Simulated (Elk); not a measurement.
# Bands of LaCoSi in the lowest magnetic state tried

Aim: the bands and densities of states of LaCoSi in the lowest state of several starts.

Main program and level: Elk 11.2.3 (patched build); PBE; all-electron APW+lo, Dirac cores, scalar-relativistic bands.

**1. The starting structure**

Symmetry: P4/nmm, No. 129, tetragonal system. Conventional cell: a = 4.061 Å, b = 4.061 Å, c = 7.304 Å, α = 90.00°, β = 90.00°, γ = 90.00°. Nearest to La lie 4 Co at 3.01 Å and 5 Si at 3.08 to 3.35 Å. Nearest to Co lie 4 Si at 2.32 Å and 4 Co at 2.87 Å and 4 La at 3.01 Å. Si has 4 Co at 2.32 Å and 5 La at 3.08 to 3.35 Å nearest. Farther neighbours are not listed.

Structure file:

```cif
data_structure
_symmetry_space_group_name_H-M 'P 1'
_symmetry_Int_Tables_number 1
_cell_length_a 4.0611
_cell_length_b 4.0611
_cell_length_c 7.3043
_cell_angle_alpha 90.000
_cell_angle_beta 90.000
_cell_angle_gamma 90.000
_cell_volume 120.47
loop_
_atom_site_label
_atom_site_type_symbol
_atom_site_fract_x
_atom_site_fract_y
_atom_site_fract_z
_atom_site_occupancy
La1 La 0.00000 0.50000 0.30482 1
La2 La 0.50000 0.00000 0.69518 1
Co3 Co 0.00000 0.00000 0.00000 1
Co4 Co 0.50000 0.50000 0.00000 1
Si5 Si 0.00000 0.50000 0.84600 1
Si6 Si 0.50000 0.00000 0.15400 1
```

The cell comes from a database of computed structures and need not be the stable phase.

**2. The magnetic state**

Bands and densities of states are read from a converged potential, so the magnetic state comes first.

This is the lowest of the starts that converged (ferro ++).

The last three numbers of an atom's line are a seed field in its sphere. It points against the wanted moment and shrinks by the factor reducebf each loop.

Contents of elk.in:

```
tasks
  0

xctype
  20

rgkmax
  7.0

nempty
  8

swidth
  0.002

reducebf
  0.5

epsengy
  1e-05

maxscl
  100

lmaxi
  3

spinpol
  .true.

sppath
  './'

avec
  7.67442470372 0.00000000000 0.00000000000
  0.00000000000 7.67442470372 0.00000000000
  0.00000000000 0.00000000000 13.80308569512

atoms
  3
  'La.in'
  2
  0.0000000000 0.5000000000 0.3048198100   0.000000 0.000000 0.000000
  0.5000000000 0.0000000000 0.6951801900   0.000000 0.000000 0.000000
  'Co.in'
  2
  0.0000000000 0.0000000000 0.0000000000   0.000000 0.000000 -0.150000
  0.5000000000 0.5000000000 0.0000000000   0.000000 0.000000 -0.150000
  'Si.in'
  2
  0.0000000000 0.5000000000 0.8459980400   0.000000 0.000000 0.000000
  0.5000000000 0.0000000000 0.1540019600   0.000000 0.000000 0.000000

ngridk
  6 6 6
```

On the command line:

```
OMP_NUM_THREADS=4 elk
```

Numbers of over 12 decimals in the logs are rounded to 6 here.

The program printed:

```text
Warning(init1): few empty states an atom for a second variation :    8.000000000
 they are its basis, with spin, DFT+U, afieldc (12 by default), in Hartree-Fock and RDMFT; 30 and more for pressures
Warning(gndstate): core states of species 1 leak from the muffin-tin :   0.2205193323E-03
Warning(gndstate): core states of species 2 leak from the muffin-tin :   0.9811276288E-03
Warning(gndstate): core states of species 3 leak from the muffin-tin :   0.2568625209E-02

--- INFO.OUT ---
┌─────────────────────────┐
│ Elk code version 11.2.3 │
└─────────────────────────┘

All units are atomic (Hartree, Bohr, etc.)

┌─────────────────────────────────────────────────┐
│ Ground-state run starting from atomic densities │
└─────────────────────────────────────────────────┘

Lattice vectors :
   7.674424704       0.000000000       0.000000000
   0.000000000       7.674424704       0.000000000
   0.000000000       0.000000000       13.80308570

Species : 1 (La)
 parameters loaded from : La.in
 name : lanthanum
 nuclear charge    :   -57.00000000
 electronic charge :    57.00000000
 atomic mass :    253209.2366
 muffin-tin radius :    2.800000000
 number of radial points in muffin-tin :   1393
 inner part over the whole radius :   0.9924947902E-02
 number on inner part of muffin-tin    :    996
 approximate nuclear radius :   0.9226798129E-04
 number of mesh points to nuclear radius :    505
 atomic positions (lattice), magnetic fields (Cartesian) :
  1 :   0.25000000  0.25000000  0.30481981    0.00000000  0.00000000  0.00000000
  2 :  -0.25000000 -0.25000000 -0.30481981    0.00000000  0.00000000  0.00000000

Species : 2 (Co)
 parameters loaded from : Co.in
 name : cobalt
 nuclear charge    :   -27.00000000
 electronic charge :    27.00000000
 atomic mass :    107428.6517
 muffin-tin radius :    2.262606570
 number of radial points in muffin-tin :    993
 inner part over the whole radius :   0.9857970795E-02
 number on inner part of muffin-tin    :    699
 approximate nuclear radius :   0.7243775530E-04
 number of mesh points to nuclear radius :    334
 atomic positions (lattice), magnetic fields (Cartesian) :
  1 :   0.25000000 -0.25000000  0.00000000    0.00000000  0.00000000 -0.15000000
  2 :  -0.25000000  0.25000000  0.00000000    0.00000000  0.00000000 -0.15000000

Species : 3 (Si)
 parameters loaded from : Si.in
 name : silicon
 nuclear charge    :   -14.00000000
 electronic charge :    14.00000000
 atomic mass :    51196.73458
 muffin-tin radius :    2.074056022
 number of radial points in muffin-tin :    793
 inner part over the whole radius :   0.9886852211E-02
 number on inner part of muffin-tin    :    552
 approximate nuclear radius :   0.5963282101E-04
 number of mesh points to nuclear radius :    247
 atomic positions (lattice), magnetic fields (Cartesian) :
  1 :   0.25000000  0.25000000 -0.15400196    0.00000000  0.00000000  0.00000000
  2 :  -0.25000000 -0.25000000  0.15400196    0.00000000  0.00000000  0.00000000

Total number of atoms per unit cell :    6
Total muffin-tin volume :    355.6881563
 ratio of muffin-tin to unit cell volume :   0.4375236779

Spin treatment :
 spin-polarised
 global magnetic field (Cartesian) :    0.000000000       0.000000000       0.000000000
 collinear magnetisation in z-direction

Number of Bravais lattice symmetries :   16
Number of crystal symmetries         :   16
Crystal has inversion symmetry
Real symmetric eigensolver will be used

k-point grid :      6     6     6
k-point offset :    0.000000000       0.000000000       0.000000000
k-point set is reduced with full crystal symmetry group
Total number of k-points :       40

Muffin-tin radius times maximum |G+k| :    7.000000000
 using average radius
Maximum |G+k| for APW functions       :    2.942551890
Maximum (1/2)|G+k|²                   :    4.329305814
Maximum |G| for potential and density :    12.00000000
Constant for pseudocharge density :    8
 order of it for each species :   15  15  15
 order of it for pair densities of each species (exact exchange by exxq0 0: 15) :   14   8   6
Radial integration step length :    1

G-vector grid sizes :     30    30    54
Number of G-vectors :    23773

Maximum angular momentum used for
 APW functions            :    8
 outer part of muffin-tin :    6
 inner part of muffin-tin :    3

Number of empty states         :     48
Total number of valence states :    158
Total number of core states    :    136

Third-order local-orbitals added for an l without core states : T
Total number of local-orbitals :     78

Exchange-correlation functional :     20     0     0
 Perdew-Burke-Ernzerhof, Phys. Rev. Lett. 77, 3865 (1996)
 gradient requirement :    1
 generalised gradient approximation (GGA)

Smearing type :    3
 Fermi-Dirac
Smearing width :   0.2000000000E-02
Effective electronic temperature (K) :    631.5500496

Mixing type :    3
 Broyden mixing, J. Phys. A: Math. Gen. 17, L317 (1984)

Kohn-Sham potential initialised from atomic data

┌──────────────────────────────┐
│ Self-consistent loop started │
└──────────────────────────────┘

┌─────────────────┐
│ Loop number : 1 │
└─────────────────┘

Energies :
 Fermi                       :     0.179937
 sum of occupied eigenvalues :     -12426.307835751
 electron kinetic            :      21605.424565683
 core electron kinetic       :      21209.263135938
 Coulomb                     :     -41399.032093539
 Coulomb potential           :     -33235.636392158
 nuclear-nuclear             :     -2021.6898238667
 electron-nuclear            :     -45562.462989740
 Hartree                     :      6185.1207200671
 Madelung                    :     -24781.213897460
 xc potential                :     -795.97848243402
 xc effective B-field        :    -0.48148466759991E-01
 external B-field            :      0.000000
 exchange                    :     -561.01912373109
 correlation                 :     -9.978861
 electron entropic           :    -0.19055256641585E-02
 total energy                :     -20364.607418362
 (external B-field energy excluded from total)

Density of states at Fermi energy :    147.6714764
 (states/Hartree/unit cell)

Estimated indirect band gap :   0.6869502636E-03
 from k-point 16 to k-point 37
Estimated direct band gap   :   0.1896924806E-02
 at k-point 6

Charges :
 core                        :    136.0000000
 valence                     :    60.00000000
 interstitial                :    9.498825210
 muffin-tins (core leakage)
  species : 1 (La)
   atom 1                    :    54.27965649     (  0.2277686389E-03)
   atom 2                    :    54.27965649     (  0.2277686389E-03)
  species : 2 (Co)
   atom 1                    :    26.90225746     (  0.9947857982E-03)
   atom 2                    :    26.90225746     (  0.9947857982E-03)
  species : 3 (Si)
   atom 1                    :    12.06867345     (  0.2674130024E-02)
   atom 2                    :    12.06867345     (  0.2674130024E-02)
 total in muffin-tins        :    186.5011748
 total calculated charge     :    195.9917822
 total charge                :    196.0000000
 error                       :   0.8217809755E-02

Moments :
 interstitial                :  -0.1262987708E-01
 muffin-tins
  species : 1 (La)
   atom 1                    :  -0.1371482577E-02
   atom 2                    :  -0.1371482577E-02
  species : 2 (Co)
   atom 1                    :    1.028143376
   atom 2                    :    1.028143376
  species : 3 (Si)
   atom 1                    :   0.2463316912E-02
   atom 2                    :   0.2463316912E-02
 total in muffin-tins        :    2.058470420
 total moment                :    2.045840543

[... earlier loops left out ...]

┌──────────────────┐
│ Loop number : 25 │
└──────────────────┘

Energies :
 Fermi                       :     0.324678
 sum of occupied eigenvalues :     -12402.219485958
 electron kinetic            :      21597.559140942
 core electron kinetic       :      21208.358508464
 Coulomb                     :     -41390.423165370
 Coulomb potential           :     -33257.355155665
 nuclear-nuclear             :     -2021.6898238667
 electron-nuclear            :     -45523.314396137
 Hartree                     :      6154.5810546331
 Madelung                    :     -24761.745587538
 xc potential                :     -742.41088848740
 xc effective B-field        :    -0.12582693343207E-01
 external B-field            :      0.000000
 exchange                    :     -559.63371586448
 correlation                 :     -9.972540
 electron entropic           :    -0.11411466365684E-02
 total energy                :     -20362.471421578
 (external B-field energy excluded from total)

Density of states at Fermi energy :    87.13022772
 (states/Hartree/unit cell)

Estimated indirect band gap :   0.1000986741E-02
 from k-point 5 to k-point 5
Estimated direct band gap   :   0.1000986741E-02
 at k-point 5

Charges :
 core                        :    136.0000000
 valence                     :    60.00000000
 interstitial                :    10.49780870
 muffin-tins (core leakage)
  species : 1 (La)
   atom 1                    :    54.68255427     (  0.2205193323E-03)
   atom 2                    :    54.68255427     (  0.2205193323E-03)
  species : 2 (Co)
   atom 1                    :    26.07820064     (  0.9811276288E-03)
   atom 2                    :    26.07820064     (  0.9811276288E-03)
  species : 3 (Si)
   atom 1                    :    11.99034074     (  0.2568625209E-02)
   atom 2                    :    11.99034074     (  0.2568625209E-02)
 total in muffin-tins        :    185.5021913
 total calculated charge     :    195.9922259
 total charge                :    196.0000000
 error                       :   0.7774110876E-02

Moments :
 interstitial                :  -0.1026808244
 muffin-tins
  species : 1 (La)
   atom 1                    :  -0.2412267041E-01
   atom 2                    :  -0.2412267041E-01
  species : 2 (Co)
   atom 1                    :   0.4232569559
   atom 2                    :   0.4232569559
  species : 3 (Si)
   atom 1                    :  -0.8548563639E-02
   atom 2                    :  -0.8548563639E-02
 total in muffin-tins        :   0.7811714437
 total moment                :   0.6784906193

┌──────────────────────────────┐
│ Self-consistent loop stopped │
└──────────────────────────────┘

Warning : core states of species 1 leak from the muffin-tin :   0.2205193323E-03

Warning : core states of species 2 leak from the muffin-tin :   0.9811276288E-03

Warning : core states of species 3 leak from the muffin-tin :   0.2568625209E-02

Wrote STATE.OUT
```

Elapsed: 6.3 min, on 4 threads of Arm Neoverse V1, shared host; peak memory 0.57 GiB; 25 min of CPU time.

Spin moment in the muffin-tin sphere by atom:

```
atom  spin moment in the muffin-tin sphere (μB)
 La1                                     -0.024
 La2                                     -0.024
 Co3                                      0.423
 Co4                                      0.423
 Si5                                     -0.009
 Si6                                     -0.009
```

Read from the output:

| Property | Result |
| --- | --- |
| density of states at the Fermi level | 3.202 states/eV/cell |
| moment between the spheres | -0.1027 μB |
| magnetization | 0.6785 μB |
| final state | ferromagnetic |

**3. Bands and density of states**

The potential is kept. Point names follow a standard table for this cell's lattice and can differ from other conventions. The density of states is interpolated from the levels on the mesh (so its value at the Fermi level can differ from the smeared one of the ground-state run), and the bands are solved anew along a path of special points.

Edit elk.in of step 2 so:

```diff
@@ -1,3 +1,7 @@
 tasks
-  0
+  10
+  20
+  15
+  33
+  73
 
@@ -46,4 +50,4 @@
   2
-  0.0000000000 0.0000000000 0.0000000000   0.000000 0.000000 -0.150000
-  0.5000000000 0.5000000000 0.0000000000   0.000000 0.000000 -0.150000
+  0.0000000000 0.0000000000 0.0000000000   0.000000 0.000000 -0.000150
+  0.5000000000 0.5000000000 0.0000000000   0.000000 0.000000 -0.000150
   'Si.in'
@@ -55 +59,22 @@
   6 6 6
+
+wplot
+  300 60 1
+  -0.35000 0.25000
+
+plot1d
+  7 84
+  0.00000000 0.00000000 0.00000000
+  0.00000000 0.50000000 0.00000000
+  0.50000000 0.50000000 0.00000000
+  0.00000000 0.00000000 0.00000000
+  0.00000000 0.00000000 0.50000000
+  0.00000000 0.50000000 0.50000000
+  0.50000000 0.50000000 0.50000000
+
+plot3d
+  0 0 0
+  1 0 0
+  0 1 0
+  0 0 1
+  21 21 37
```

On the command line:

```
OMP_NUM_THREADS=4 elk
```

The program printed:

```text
┌─────────────────────────────────┐
│ Elk code version 11.2.3 started │
└─────────────────────────────────┘

Info(readinput): the functional depends on the density's gradient
 muffin-tin radial points multiplied by    2.00000
 (not where nrmtscf is given)

┌───────────────────┐
│ Current task : 10 │
└───────────────────┘
Info(checkmt): changed muffin-tin radius of species 2 (Co) from   2.4000 to   2.2626
Info(checkmt): changed muffin-tin radius of species 3 (Si) from   2.2000 to   2.0741

Info(findsymcrys): atomic basis shift (lattice) :
  0.2500000000      0.7500000000       0.000000000
See GEOMETRY.OUT for new atomic positions

Info(writedos):
 Total density of states written to TDOS.OUT

 Partial density of states written to PDOS_Sss_Aaaaa.OUT
 for all species and atoms

 Spin-quantisation axis :    0.000000000       0.000000000       1.000000000

 Eigenvalues of a random matrix symmetrised with the site
 symmetries in the Yₗₘ basis written to ELMIREP.OUT for all
 species and atoms. Degenerate eigenvalues correspond to
 irreducible representations of each site symmetry group

 Interstitial density of states written to IDOS.OUT

 Fermi energy is at zero in plots

 DOS units are states/Hartree/unit cell

┌───────────────────┐
│ Current task : 20 │
└───────────────────┘

Info(bandstr):
 Band structure plot written to BAND.OUT

 Fermi energy is at zero in plot

 Vertex location lines written to BANDLINES.OUT

┌───────────────────┐
│ Current task : 15 │
└───────────────────┘

Warning(init1): few empty states an atom for a second variation :    8.000000000
 they are its basis, with spin, DFT+U, afieldc (12 by default), in Hartree-Fock and RDMFT; 30 and more for pressures

Info(writelsj):
 muffin-tin L, S and J expectation values written to LSJ.OUT

┌───────────────────┐
│ Current task : 33 │
└───────────────────┘

Info(rhoplot): 3D density plot written to RHO3D.OUT

┌───────────────────┐
│ Current task : 73 │
└───────────────────┘

Info(vecplot):
 3D magnetisation density written to MAG3D.OUT

┌──────────────────┐
│ Elk code stopped │
└──────────────────┘
```

Elapsed: 2 min, on 4 threads; peak memory 0.8 GiB; 6.4 min of CPU time.

Electronic bands along the path, in eV, zero at the Fermi level; # counts the bands kept:

```
          point  up #15  up #16  up #17  up #18  down #15  down #16  down #17  down #18
              Γ   -0.75   -0.11    0.24    0.44     -0.14      0.18      0.42      0.48
        halfway   -0.37   -0.12    0.00    0.99     -0.31     -0.11      0.57      1.05
              X   -0.87   -0.87    0.53    0.53     -0.75     -0.75      0.77      0.77
        halfway   -0.81   -0.81    0.40    0.40     -0.66     -0.66      0.71      0.71
              M   -0.70   -0.70   -0.32   -0.32     -0.66     -0.66      0.33      0.33
0.47 of the way   -0.50   -0.33   -0.06    0.36     -0.50      0.00      0.36      0.45
              Γ   -0.75   -0.11    0.24    0.44     -0.14      0.18      0.42      0.48
        halfway   -0.75   -0.59    0.51    0.67     -0.53      0.18      0.51      0.89
              Z   -0.83   -0.75    0.68    0.87     -0.55      0.18      0.70      1.11
        halfway   -0.53   -0.09    0.63    1.04     -0.43      0.47      0.64      1.15
              R   -0.21   -0.21    0.24    0.24     -0.13     -0.13      0.51      0.51
        halfway   -0.49   -0.49    0.14    0.14     -0.39     -0.39      0.45      0.45
              A   -1.13   -1.13   -0.28   -0.28     -0.97     -0.97      0.44      0.44
```

The density of states has structure finer than the step of the table below, so its rows give means over 1 eV, whole bins alone (the curve runs from -9.52 to 6.75 eV). Peaks (eV: height): up -2.8: 6.10, -1.9: 4.47, -1.6: 6.54, -1.3: 8.44; down -2.6: 5.12, -1.4: 6.71, -1.1: 8.91, 0.5: 5.35; La1 d up 2.8: 0.442, 3.7: 0.463, 4.4: 0.554, 5.1: 0.677; La1 d down 2.9: 0.438, 3.8: 0.480, 4.4: 0.552, 5.2: 0.690; Co3 d up -2.8: 1.57, -1.9: 1.65, -1.6: 2.42, -1.3: 3.06.

The density of states by energy, zero at the Fermi level; means over each step; 7 of 8 lines; values in states/eV/cell:

```
energy (eV)     up   down  La1 d up  La1 d down  Co3 d up  Co3 d down  Si5 p up
         -9  0.410  0.409   0.00132     0.00132   0.00348     0.00322   0.00283
         -8   1.33   1.33    0.0144      0.0146    0.0413      0.0389   0.00509
         -7  0.261  0.263   0.00263     0.00268    0.0128      0.0123    4.0e-4
         -6      0      0         0           0         0           0         0
         -5  0.422  0.313    0.0112     0.00933    0.0436      0.0244    0.0289
         -4   1.49   1.53    0.0326      0.0376     0.180       0.143     0.101
         -3   3.87   3.09    0.0806      0.0780     0.935       0.629     0.215
         -2   3.56   3.04    0.0593      0.0611      1.22       0.878    0.0750
         -1   3.64   4.64     0.141       0.152      1.09        1.52    0.0544
          0   2.32   1.95     0.163       0.146     0.478       0.403    0.0570
          1   2.36   2.98     0.249       0.262     0.260       0.513    0.0555
          2   1.03   1.06     0.174       0.173    0.0733      0.0937    0.0197
          3   2.06   2.08     0.329       0.326     0.118       0.137    0.0500
          4   2.41   2.43     0.396       0.398     0.104       0.115    0.0712
          5   2.36   2.37     0.460       0.454    0.0725      0.0812    0.0783
          6   2.32   2.31     0.345       0.343    0.0730      0.0797    0.0876
```

**4. Summary of results**

```yaml
state: ferromagnetic
largest_moment: 0.423 μB
```

**Reading.** Right at the Fermi level (the table gives means over its steps) the density of states is 1.5 states/eV a cell for spin up and 0.75 for spin down. Within the window shown, the centres of the Co3 d states of the two spins lie 0.40 eV apart, a rough measure of the splitting of the spins. The state is the lowest of the starts that converged. These are Kohn–Sham levels without spin–orbit coupling.

[Logs and program files are shortened in this print: banners, set-up blocks, solver, clock and traceback lines can be left out without a mark of their own.]

[Logs are printed without paths, hosts, clocks, repeated set-up lines and the standing remarks that a program may print on its own settings, such as how far it seeks lower states.]

[Hosts, paths, dates, database ids (printed as entryN), source tags and the programs' standing remarks are cut or masked in the printed files.]

[Where a cell is said to come from a database of computed structures, the database is the Materials Project.]
